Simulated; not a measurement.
# Pulling apart: apex to apex contact, between Pd (111) faces with pyramids, part 4 of 7

When does the contact break, and what does it conduct before?

The experiment to be reproduced. The histogram of clean palladium break junctions peaks at about 1.8 G0 for a one-atom contact (Csonka et al., Phys. Rev. Lett. (2004), arXiv:cond-mat/0404538).

DFT PBE, plane waves, PAW; relaxation of a junction, electrodes held but for their tips (the session's first sound run).

So far, conductance of the junction (G₀): step 3 (the open system, displacement 0 Å) 2.15; step 5 (displacement 0.3 Å) 2.04.

### 7. Transmission, displacement 0.6 Å

This step: DFT PBE, plane waves, PAW; transmission of a junction between electrodes.

The transmission is computed for this geometry in the same way.

Contents of input.yaml:

```yaml
crystal:
  lattice:
    - [8.3580021536, 0.0, 0.0]
    - [4.1790010768, 7.2382421899, 0.0]
    - [0.0, 0.0, 23.2617747831]
  atoms:
    - { symbol: Pd, position: [0.722222222, 0.722222222, 4.0e-10] }
    - { symbol: Pd, position: [0.722222222, 0.055555556, 4.0e-10] }
    - { symbol: Pd, position: [0.722222222, 0.388888889, 4.0e-10] }
    - { symbol: Pd, position: [0.055555556, 0.722222222, 4.0e-10] }
    - { symbol: Pd, position: [0.0555555557, 0.0555555557, 4.0e-10] }
    - { symbol: Pd, position: [0.0555555557, 0.3888888887, 4.0e-10] }
    - { symbol: Pd, position: [0.388888889, 0.722222222, 4.0e-10] }
    - { symbol: Pd, position: [0.3888888887, 0.0555555557, 4.0e-10] }
    - { symbol: Pd, position: [0.388888889, 0.388888889, 4.0e-10] }
    - { symbol: Pd, position: [0.8333333333, 0.8333333333, 0.0977896179] }
    - { symbol: Pd, position: [0.833333333, 0.166666667, 0.0977896179] }
    - { symbol: Pd, position: [0.833333333, 0.5, 0.0977896179] }
    - { symbol: Pd, position: [0.166666667, 0.833333333, 0.0977896179] }
    - { symbol: Pd, position: [0.1666666667, 0.1666666667, 0.0977896179] }
    - { symbol: Pd, position: [0.166666667, 0.5, 0.0977896179] }
    - { symbol: Pd, position: [0.5, 0.833333333, 0.0977896179] }
    - { symbol: Pd, position: [0.5, 0.166666667, 0.0977896179] }
    - { symbol: Pd, position: [0.5, 0.5, 0.0977896179] }
    - { symbol: Pd, position: [0.9444444443, 0.9444444443, 0.1955792349] }
    - { symbol: Pd, position: [0.944444444, 0.277777778, 0.1955792349] }
    - { symbol: Pd, position: [0.9444444443, 0.6111111113, 0.1955792349] }
    - { symbol: Pd, position: [0.277777778, 0.944444444, 0.1955792349] }
    - { symbol: Pd, position: [0.277777778, 0.277777778, 0.1955792349] }
    - { symbol: Pd, position: [0.277777778, 0.611111111, 0.1955792349] }
    - { symbol: Pd, position: [0.6111111113, 0.9444444443, 0.1955792349] }
    - { symbol: Pd, position: [0.611111111, 0.277777778, 0.1955792349] }
    - { symbol: Pd, position: [0.611111111, 0.611111111, 0.1955792349] }
    - { symbol: Pd, position: [0.3897166208, 0.3897166208, 0.289206956] }
    - { symbol: Pd, position: [0.7205667584, 0.3897166208, 0.289206956] }
    - { symbol: Pd, position: [0.3897166208, 0.7205667584, 0.289206956] }
    - { symbol: Pd, position: [0.5, 0.5, 0.380302495] }
    - { symbol: Pd, position: [0.5, 0.5, 0.5219078877] }
    - { symbol: Pd, position: [0.6102833792, 0.6102833792, 0.6130034267] }
    - { symbol: Pd, position: [0.2794332416, 0.6102833792, 0.6130034267] }
    - { symbol: Pd, position: [0.6102833792, 0.2794332416, 0.6130034267] }
    - { symbol: Pd, position: [0.388888889, 0.388888889, 0.7066311479] }
    - { symbol: Pd, position: [0.388888889, 0.722222222, 0.7066311479] }
    - { symbol: Pd, position: [0.3888888887, 0.0555555557, 0.7066311479] }
    - { symbol: Pd, position: [0.722222222, 0.388888889, 0.7066311479] }
    - { symbol: Pd, position: [0.722222222, 0.722222222, 0.7066311479] }
    - { symbol: Pd, position: [0.722222222, 0.055555556, 0.7066311479] }
    - { symbol: Pd, position: [0.0555555557, 0.3888888887, 0.7066311479] }
    - { symbol: Pd, position: [0.055555556, 0.722222222, 0.7066311479] }
    - { symbol: Pd, position: [0.0555555557, 0.0555555557, 0.7066311479] }
    - { symbol: Pd, position: [0.5, 0.5, 0.8044207649] }
    - { symbol: Pd, position: [0.5, 0.833333333, 0.8044207649] }
    - { symbol: Pd, position: [0.5, 0.166666667, 0.8044207649] }
    - { symbol: Pd, position: [0.833333333, 0.5, 0.8044207649] }
    - { symbol: Pd, position: [0.8333333333, 0.8333333333, 0.8044207649] }
    - { symbol: Pd, position: [0.833333333, 0.166666667, 0.8044207649] }
    - { symbol: Pd, position: [0.166666667, 0.5, 0.8044207649] }
    - { symbol: Pd, position: [0.166666667, 0.833333333, 0.8044207649] }
    - { symbol: Pd, position: [0.1666666667, 0.1666666667, 0.8044207649] }
    - { symbol: Pd, position: [0.611111111, 0.611111111, 0.9022103824] }
    - { symbol: Pd, position: [0.6111111113, 0.9444444443, 0.9022103824] }
    - { symbol: Pd, position: [0.611111111, 0.277777778, 0.9022103824] }
    - { symbol: Pd, position: [0.9444444443, 0.6111111113, 0.9022103824] }
    - { symbol: Pd, position: [0.9444444443, 0.9444444443, 0.9022103824] }
    - { symbol: Pd, position: [0.944444444, 0.277777778, 0.9022103824] }
    - { symbol: Pd, position: [0.277777778, 0.611111111, 0.9022103824] }
    - { symbol: Pd, position: [0.277777778, 0.944444444, 0.9022103824] }
    - { symbol: Pd, position: [0.277777778, 0.277777778, 0.9022103824] }
kpoints:
  mp_grid: { grid: [4, 4, 1] }
scf:
  occupations: { method: fermi_dirac, width: 0.1 }
hamiltonian:
  xc: pbe
output:
  transmission:
    leads: [[53, 0]]
    e_range: [-0.42, 0.42]
    de: 0.035
    kmesh: [4, 4]
  write_potential: true
  write_density: true
  volumetric_format: npy
```

Launch:

```bash
dft run input.yaml --threads 16 --pin off --max-ram 61440MiB --backend cuda --events-out ev --progress --plain --runs-dir out --max-vram 78GiB
```

Numbers of over 12 decimals in the logs are rounded to 6 here.

What it wrote:

```text
[...]
Crystal: 62 atoms, lattice volume = 1407.273 Å³
Basis set: ecut = 420 eV, 27353 PW (Γ)
Bands: 670, of which v1, the nominal top of the filled ones, is band 558 counted from 1 (557 counted from 0)
Symmetry: 12 space group operations
[...]
k-points: 4 of 16
[...]
transmission: 152 of 152 steps passed
[...]
SCF converged after 13 iterations
[...]
--- Transmission ---
  basis      : 517 plane waves across, 38 finite elements along
  points     : 4, standing for a mesh of 4 x 4
  on the GPU : 4 of these points
[...]
filled         : 45.6 meV over the level at which it is neutral
    channels       : 1.056250e1 a spin
[...]
junction   : crystal 0 to crystal 0, -0.44 to 20.55 Å
    transmission   : 1.546456e0 a spin
[...]
resistance     : 4.4774e-3 Ω µm² beyond half of each lead's own
```

Elapsed: 1.8 min, on 1 × NVIDIA GB200 with 16 threads of Arm Neoverse V2, shared host; peak memory 6.1 GiB.

The conductance is 1.51 G₀. The conductance is 0.74 times that of the last run that gave one. The lead's Hamiltonian steps by 58.8 meV, which the program calls too much for a lead. The largest term of the program's error estimate is 95 %, from band edges of the leads and from resonances.

### 8. Relaxation of the scattering region, displacement 0.9 Å

This step: DFT PBE, plane waves, PAW; relaxation of a junction, electrodes held but for their tips.

The electrodes are moved to a displacement of 0.9 Å, starting from the last relaxed geometry, with the added length put in thirds behind each tip atom and into one gap between the tips; the free atoms then relax.

The cell differs from the one that the last finished run ended in (c 23.262 → 23.562 Å).

Contents of input.yaml:

```yaml
crystal:
  lattice:
    - [8.3580021536, 0.0, 0.0]
    - [4.1790010768, 7.2382421899, 0.0]
    - [0.0, 0.0, 23.5617747831]
  atoms:
    - { symbol: Pd, position: [0.722222222, 0.722222222, 0.0] }
    - { symbol: Pd, position: [0.722222222, 0.055555556, 0.0] }
    - { symbol: Pd, position: [0.722222222, 0.388888889, 0.0] }
    - { symbol: Pd, position: [0.055555556, 0.722222222, 0.0] }
    - { symbol: Pd, position: [0.055555556, 0.055555556, 0.0] }
    - { symbol: Pd, position: [0.055555556, 0.388888889, 0.0] }
    - { symbol: Pd, position: [0.388888889, 0.722222222, 0.0] }
    - { symbol: Pd, position: [0.388888889, 0.055555556, 0.0] }
    - { symbol: Pd, position: [0.388888889, 0.388888889, 0.0] }
    - { symbol: Pd, position: [0.833333333, 0.833333333, 0.096544513] }
    - { symbol: Pd, position: [0.833333333, 0.166666667, 0.096544513] }
    - { symbol: Pd, position: [0.833333333, 0.5, 0.096544513] }
    - { symbol: Pd, position: [0.166666667, 0.833333333, 0.096544513] }
    - { symbol: Pd, position: [0.166666667, 0.166666667, 0.096544513] }
    - { symbol: Pd, position: [0.166666667, 0.5, 0.096544513] }
    - { symbol: Pd, position: [0.5, 0.833333333, 0.096544513] }
    - { symbol: Pd, position: [0.5, 0.166666667, 0.096544513] }
    - { symbol: Pd, position: [0.5, 0.5, 0.096544513] }
    - { symbol: Pd, position: [0.944444444, 0.944444444, 0.193089025] }
    - { symbol: Pd, position: [0.944444444, 0.277777778, 0.193089025] }
    - { symbol: Pd, position: [0.944444444, 0.611111111, 0.193089025] }
    - { symbol: Pd, position: [0.277777778, 0.944444444, 0.193089025] }
    - { symbol: Pd, position: [0.277777778, 0.277777778, 0.193089025] }
    - { symbol: Pd, position: [0.277777778, 0.611111111, 0.193089025] }
    - { symbol: Pd, position: [0.611111111, 0.944444444, 0.193089025] }
    - { symbol: Pd, position: [0.611111111, 0.277777778, 0.193089025] }
    - { symbol: Pd, position: [0.611111111, 0.611111111, 0.193089025] }
    - { symbol: Pd, position: [0.389716621, 0.389716621, 0.285524632] }
    - { symbol: Pd, position: [0.720566758, 0.389716621, 0.285524632] }
    - { symbol: Pd, position: [0.389716621, 0.720566758, 0.285524632] }
    - { symbol: Pd, position: [0.5, 0.5, 0.379704461] }
    - { symbol: Pd, position: [0.5, 0.5, 0.523751027] }
    - { symbol: Pd, position: [0.610283379, 0.610283379, 0.617930856] }
    - { symbol: Pd, position: [0.279433242, 0.610283379, 0.617930856] }
    - { symbol: Pd, position: [0.610283379, 0.279433242, 0.617930856] }
    - { symbol: Pd, position: [0.388888889, 0.388888889, 0.710366463] }
    - { symbol: Pd, position: [0.388888889, 0.722222222, 0.710366463] }
    - { symbol: Pd, position: [0.388888889, 0.055555556, 0.710366463] }
    - { symbol: Pd, position: [0.722222222, 0.388888889, 0.710366463] }
    - { symbol: Pd, position: [0.722222222, 0.722222222, 0.710366463] }
    - { symbol: Pd, position: [0.722222222, 0.055555556, 0.710366463] }
    - { symbol: Pd, position: [0.055555556, 0.388888889, 0.710366463] }
    - { symbol: Pd, position: [0.055555556, 0.722222222, 0.710366463] }
    - { symbol: Pd, position: [0.055555556, 0.055555556, 0.710366463] }
    - { symbol: Pd, position: [0.5, 0.5, 0.806910975] }
    - { symbol: Pd, position: [0.5, 0.833333333, 0.806910975] }
    - { symbol: Pd, position: [0.5, 0.166666667, 0.806910975] }
    - { symbol: Pd, position: [0.833333333, 0.5, 0.806910975] }
    - { symbol: Pd, position: [0.833333333, 0.833333333, 0.806910975] }
    - { symbol: Pd, position: [0.833333333, 0.166666667, 0.806910975] }
    - { symbol: Pd, position: [0.166666667, 0.5, 0.806910975] }
    - { symbol: Pd, position: [0.166666667, 0.833333333, 0.806910975] }
    - { symbol: Pd, position: [0.166666667, 0.166666667, 0.806910975] }
    - { symbol: Pd, position: [0.611111111, 0.611111111, 0.903455487] }
    - { symbol: Pd, position: [0.611111111, 0.944444444, 0.903455487] }
    - { symbol: Pd, position: [0.611111111, 0.277777778, 0.903455487] }
    - { symbol: Pd, position: [0.944444444, 0.611111111, 0.903455487] }
    - { symbol: Pd, position: [0.944444444, 0.944444444, 0.903455487] }
    - { symbol: Pd, position: [0.944444444, 0.277777778, 0.903455487] }
    - { symbol: Pd, position: [0.277777778, 0.611111111, 0.903455487] }
    - { symbol: Pd, position: [0.277777778, 0.944444444, 0.903455487] }
    - { symbol: Pd, position: [0.277777778, 0.277777778, 0.903455487] }
kpoints:
  mp_grid: { grid: [2, 2, 1] }
scf:
  occupations: { method: fermi_dirac, width: 0.1 }
hamiltonian:
  xc: pbe
relax:
  constraints:
    - { sites: [0, 1, 2, 3, 4, 5, 6, 7, 8, 9, 10, 11, 12, 13, 14, 15, 16, 17, 18, 19, 20, 21, 22, 23, 24, 25, 26, 35, 36, 37, 38, 39, 40, 41, 42, 43, 44, 45, 46, 47, 48, 49, 50, 51, 52, 53, 54, 55, 56, 57, 58, 59, 60, 61] }
  f_tol: 0.05
  max_steps: 45
```

What it wrote:

```text
[...]
Crystal: 62 atoms, lattice volume = 1425.422 Å³
Basis set: ecut = 420 eV, 27727 PW (Γ), exchange–correlation on 120×120×320 points (8 copies of the dense FFT grid, shifted against one another)
Bands: 670, of which v1, the nominal top of the filled ones, is band 558 counted from 1 (557 counted from 0)
Symmetry: 12 space group operations
[...]
k-points: 2 of 4
[...]
- { symbol: Pd, position: [0.388889, 0.722222, 3.5483869762737767e-10] }
    - { symbol: Pd, position: [0.388889, 0.055556, 3.5483869762737767e-10] }
    - { symbol: Pd, position: [0.388889, 0.388889, 3.5483869762737767e-10] }
    - { symbol: Pd, position: [0.833333, 0.833333, 0.096545] }
    - { symbol: Pd, position: [0.833333333, 0.166667, 0.096545] }
[...]
- { symbol: Pd, position: [0.944444, 0.277778, 0.903455] }
    - { symbol: Pd, position: [0.277778, 0.611111, 0.903455] }
    - { symbol: Pd, position: [0.277778, 0.944444, 0.903455] }
    - { symbol: Pd, position: [0.277777778, 0.277778, 0.903455] }
[key lines of the parts left out:]
SCF converged after 10 iterations
```

Elapsed: 4.5 s, on 1 × NVIDIA GB200 with 16 threads; peak memory 1.5 GiB; 9.9 s of CPU time.

Relaxation path:

```csv
step,energy less that of the first step (eV),largest force component (eV/Å)
1,0.0000,0.6215
2,-0.0939,0.1032
3,-0.1030,0.0808
4,-0.1041,0.0094
```

Forces are held to the 12 operations that the run works with; a distortion that breaks them can't arise in this run.

The atoms that moved most (Å):

```csv
atom,dx,dy,dz,length
Pd31,0.000,0.000,-0.167,0.167
Pd32,0.000,0.000,0.167,0.167
Pd30,0.000,0.011,-0.020,0.023
Pd29,0.010,-0.006,-0.020,0.023
Pd28,-0.010,-0.006,-0.020,0.023
Pd33,0.010,0.006,0.020,0.023
Pd34,-0.010,0.006,0.020,0.023
Pd35,0.000,-0.011,0.020,0.023
```

The largest force component on a free atom ends at 0.009 eV/Å, under the limit of 0.05. The apex atoms end 3.73 Å apart.

### 9. Transmission between the leads, displacement 0.9 Å

This step: DFT PBE, plane waves, PAW; transmission of a junction between electrodes.

The transmission is computed for this geometry in the same way.

Contents of input.yaml:

```yaml
crystal:
  lattice:
    - [8.3580021536, 0.0, 0.0]
    - [4.1790010768, 7.2382421899, 0.0]
    - [0.0, 0.0, 23.5617747831]
  atoms:
    - { symbol: Pd, position: [0.722222222, 0.722222222, 4.0e-10] }
    - { symbol: Pd, position: [0.722222222, 0.055555556, 4.0e-10] }
    - { symbol: Pd, position: [0.722222222, 0.388888889, 4.0e-10] }
    - { symbol: Pd, position: [0.055555556, 0.722222222, 4.0e-10] }
    - { symbol: Pd, position: [0.0555555557, 0.0555555557, 4.0e-10] }
    - { symbol: Pd, position: [0.0555555557, 0.3888888887, 4.0e-10] }
    - { symbol: Pd, position: [0.388888889, 0.722222222, 4.0e-10] }
    - { symbol: Pd, position: [0.3888888887, 0.0555555557, 4.0e-10] }
    - { symbol: Pd, position: [0.388888889, 0.388888889, 4.0e-10] }
    - { symbol: Pd, position: [0.8333333333, 0.8333333333, 0.0965445129] }
    - { symbol: Pd, position: [0.833333333, 0.166666667, 0.0965445129] }
    - { symbol: Pd, position: [0.833333333, 0.5, 0.0965445129] }
    - { symbol: Pd, position: [0.166666667, 0.833333333, 0.0965445129] }
    - { symbol: Pd, position: [0.1666666667, 0.1666666667, 0.0965445129] }
    - { symbol: Pd, position: [0.166666667, 0.5, 0.0965445129] }
    - { symbol: Pd, position: [0.5, 0.833333333, 0.0965445129] }
    - { symbol: Pd, position: [0.5, 0.166666667, 0.0965445129] }
    - { symbol: Pd, position: [0.5, 0.5, 0.0965445129] }
    - { symbol: Pd, position: [0.9444444443, 0.9444444443, 0.1930890249] }
    - { symbol: Pd, position: [0.944444444, 0.277777778, 0.1930890249] }
    - { symbol: Pd, position: [0.9444444443, 0.6111111113, 0.1930890249] }
    - { symbol: Pd, position: [0.277777778, 0.944444444, 0.1930890249] }
    - { symbol: Pd, position: [0.277777778, 0.277777778, 0.1930890249] }
    - { symbol: Pd, position: [0.277777778, 0.611111111, 0.1930890249] }
    - { symbol: Pd, position: [0.6111111113, 0.9444444443, 0.1930890249] }
    - { symbol: Pd, position: [0.611111111, 0.277777778, 0.1930890249] }
    - { symbol: Pd, position: [0.611111111, 0.611111111, 0.1930890249] }
    - { symbol: Pd, position: [0.3889229374, 0.3889229374, 0.2846635665] }
    - { symbol: Pd, position: [0.7221541252, 0.3889229374, 0.2846635665] }
    - { symbol: Pd, position: [0.3889229374, 0.7221541252, 0.2846635665] }
    - { symbol: Pd, position: [0.5, 0.5, 0.3726128354] }
    - { symbol: Pd, position: [0.5, 0.5, 0.5308426523] }
    - { symbol: Pd, position: [0.6110770626, 0.6110770626, 0.6187919213] }
    - { symbol: Pd, position: [0.2778458748, 0.6110770626, 0.6187919213] }
    - { symbol: Pd, position: [0.6110770626, 0.2778458748, 0.6187919213] }
    - { symbol: Pd, position: [0.388888889, 0.388888889, 0.7103664629] }
    - { symbol: Pd, position: [0.388888889, 0.722222222, 0.7103664629] }
    - { symbol: Pd, position: [0.3888888887, 0.0555555557, 0.7103664629] }
    - { symbol: Pd, position: [0.722222222, 0.388888889, 0.7103664629] }
    - { symbol: Pd, position: [0.722222222, 0.722222222, 0.7103664629] }
    - { symbol: Pd, position: [0.722222222, 0.055555556, 0.7103664629] }
    - { symbol: Pd, position: [0.0555555557, 0.3888888887, 0.7103664629] }
    - { symbol: Pd, position: [0.055555556, 0.722222222, 0.7103664629] }
    - { symbol: Pd, position: [0.0555555557, 0.0555555557, 0.7103664629] }
    - { symbol: Pd, position: [0.5, 0.5, 0.8069109749] }
    - { symbol: Pd, position: [0.5, 0.833333333, 0.8069109749] }
    - { symbol: Pd, position: [0.5, 0.166666667, 0.8069109749] }
    - { symbol: Pd, position: [0.833333333, 0.5, 0.8069109749] }
    - { symbol: Pd, position: [0.8333333333, 0.8333333333, 0.8069109749] }
    - { symbol: Pd, position: [0.833333333, 0.166666667, 0.8069109749] }
    - { symbol: Pd, position: [0.166666667, 0.5, 0.8069109749] }
    - { symbol: Pd, position: [0.166666667, 0.833333333, 0.8069109749] }
    - { symbol: Pd, position: [0.1666666667, 0.1666666667, 0.8069109749] }
    - { symbol: Pd, position: [0.611111111, 0.611111111, 0.9034554874] }
    - { symbol: Pd, position: [0.6111111113, 0.9444444443, 0.9034554874] }
    - { symbol: Pd, position: [0.611111111, 0.277777778, 0.9034554874] }
    - { symbol: Pd, position: [0.9444444443, 0.6111111113, 0.9034554874] }
    - { symbol: Pd, position: [0.9444444443, 0.9444444443, 0.9034554874] }
    - { symbol: Pd, position: [0.944444444, 0.277777778, 0.9034554874] }
    - { symbol: Pd, position: [0.277777778, 0.611111111, 0.9034554874] }
    - { symbol: Pd, position: [0.277777778, 0.944444444, 0.9034554874] }
    - { symbol: Pd, position: [0.277777778, 0.277777778, 0.9034554874] }
kpoints:
  mp_grid: { grid: [4, 4, 1] }
scf:
  occupations: { method: fermi_dirac, width: 0.1 }
hamiltonian:
  xc: pbe
output:
  transmission:
    leads: [[53, 0]]
    e_range: [-0.42, 0.42]
    de: 0.035
    kmesh: [4, 4]
  write_potential: true
  write_density: true
  volumetric_format: npy
```

What it wrote:

```text
[...]
Crystal: 62 atoms, lattice volume = 1425.422 Å³
Basis set: ecut = 420 eV, 27727 PW (Γ)
Bands: 670, of which v1, the nominal top of the filled ones, is band 558 counted from 1 (557 counted from 0)
Symmetry: 12 space group operations
[...]
k-points: 4 of 16
[...]
transmission: 152 of 152 steps passed
[...]
SCF converged after 13 iterations
[...]
--- Transmission ---
  basis      : 517 plane waves across, 38 finite elements along
  points     : 4, standing for a mesh of 4 x 4
  on the GPU : 4 of these points
[...]
filled         : 45.4 meV over the level at which it is neutral
    channels       : 1.056250e1 a spin
[...]
junction   : crystal 0 to crystal 0, -0.44 to 20.85 Å
    transmission   : 7.448561e-1 a spin
[...]
resistance     : 1.0087e-2 Ω µm² beyond half of each lead's own
```

Elapsed: 1.7 min, on 1 × NVIDIA GB200 with 16 threads; peak memory 6.5 GiB.

The conductance is 0.724 G₀. The conductance is 0.48 times that of the last run that gave one. The lead's Hamiltonian steps by 59.1 meV, which the program calls too much for a lead. The largest term of the program's error estimate is 91 %, from band edges of the leads and from resonances.

(Continued in part 5 of 7.)

[Logs are printed without paths, hosts, clocks, repeated set-up lines and the standing remarks that a program may print on its own settings, such as how far it seeks lower states.]

[Hosts, paths, dates, database ids (printed as entryN), source tags and the programs' standing remarks are cut or masked in the printed files.]
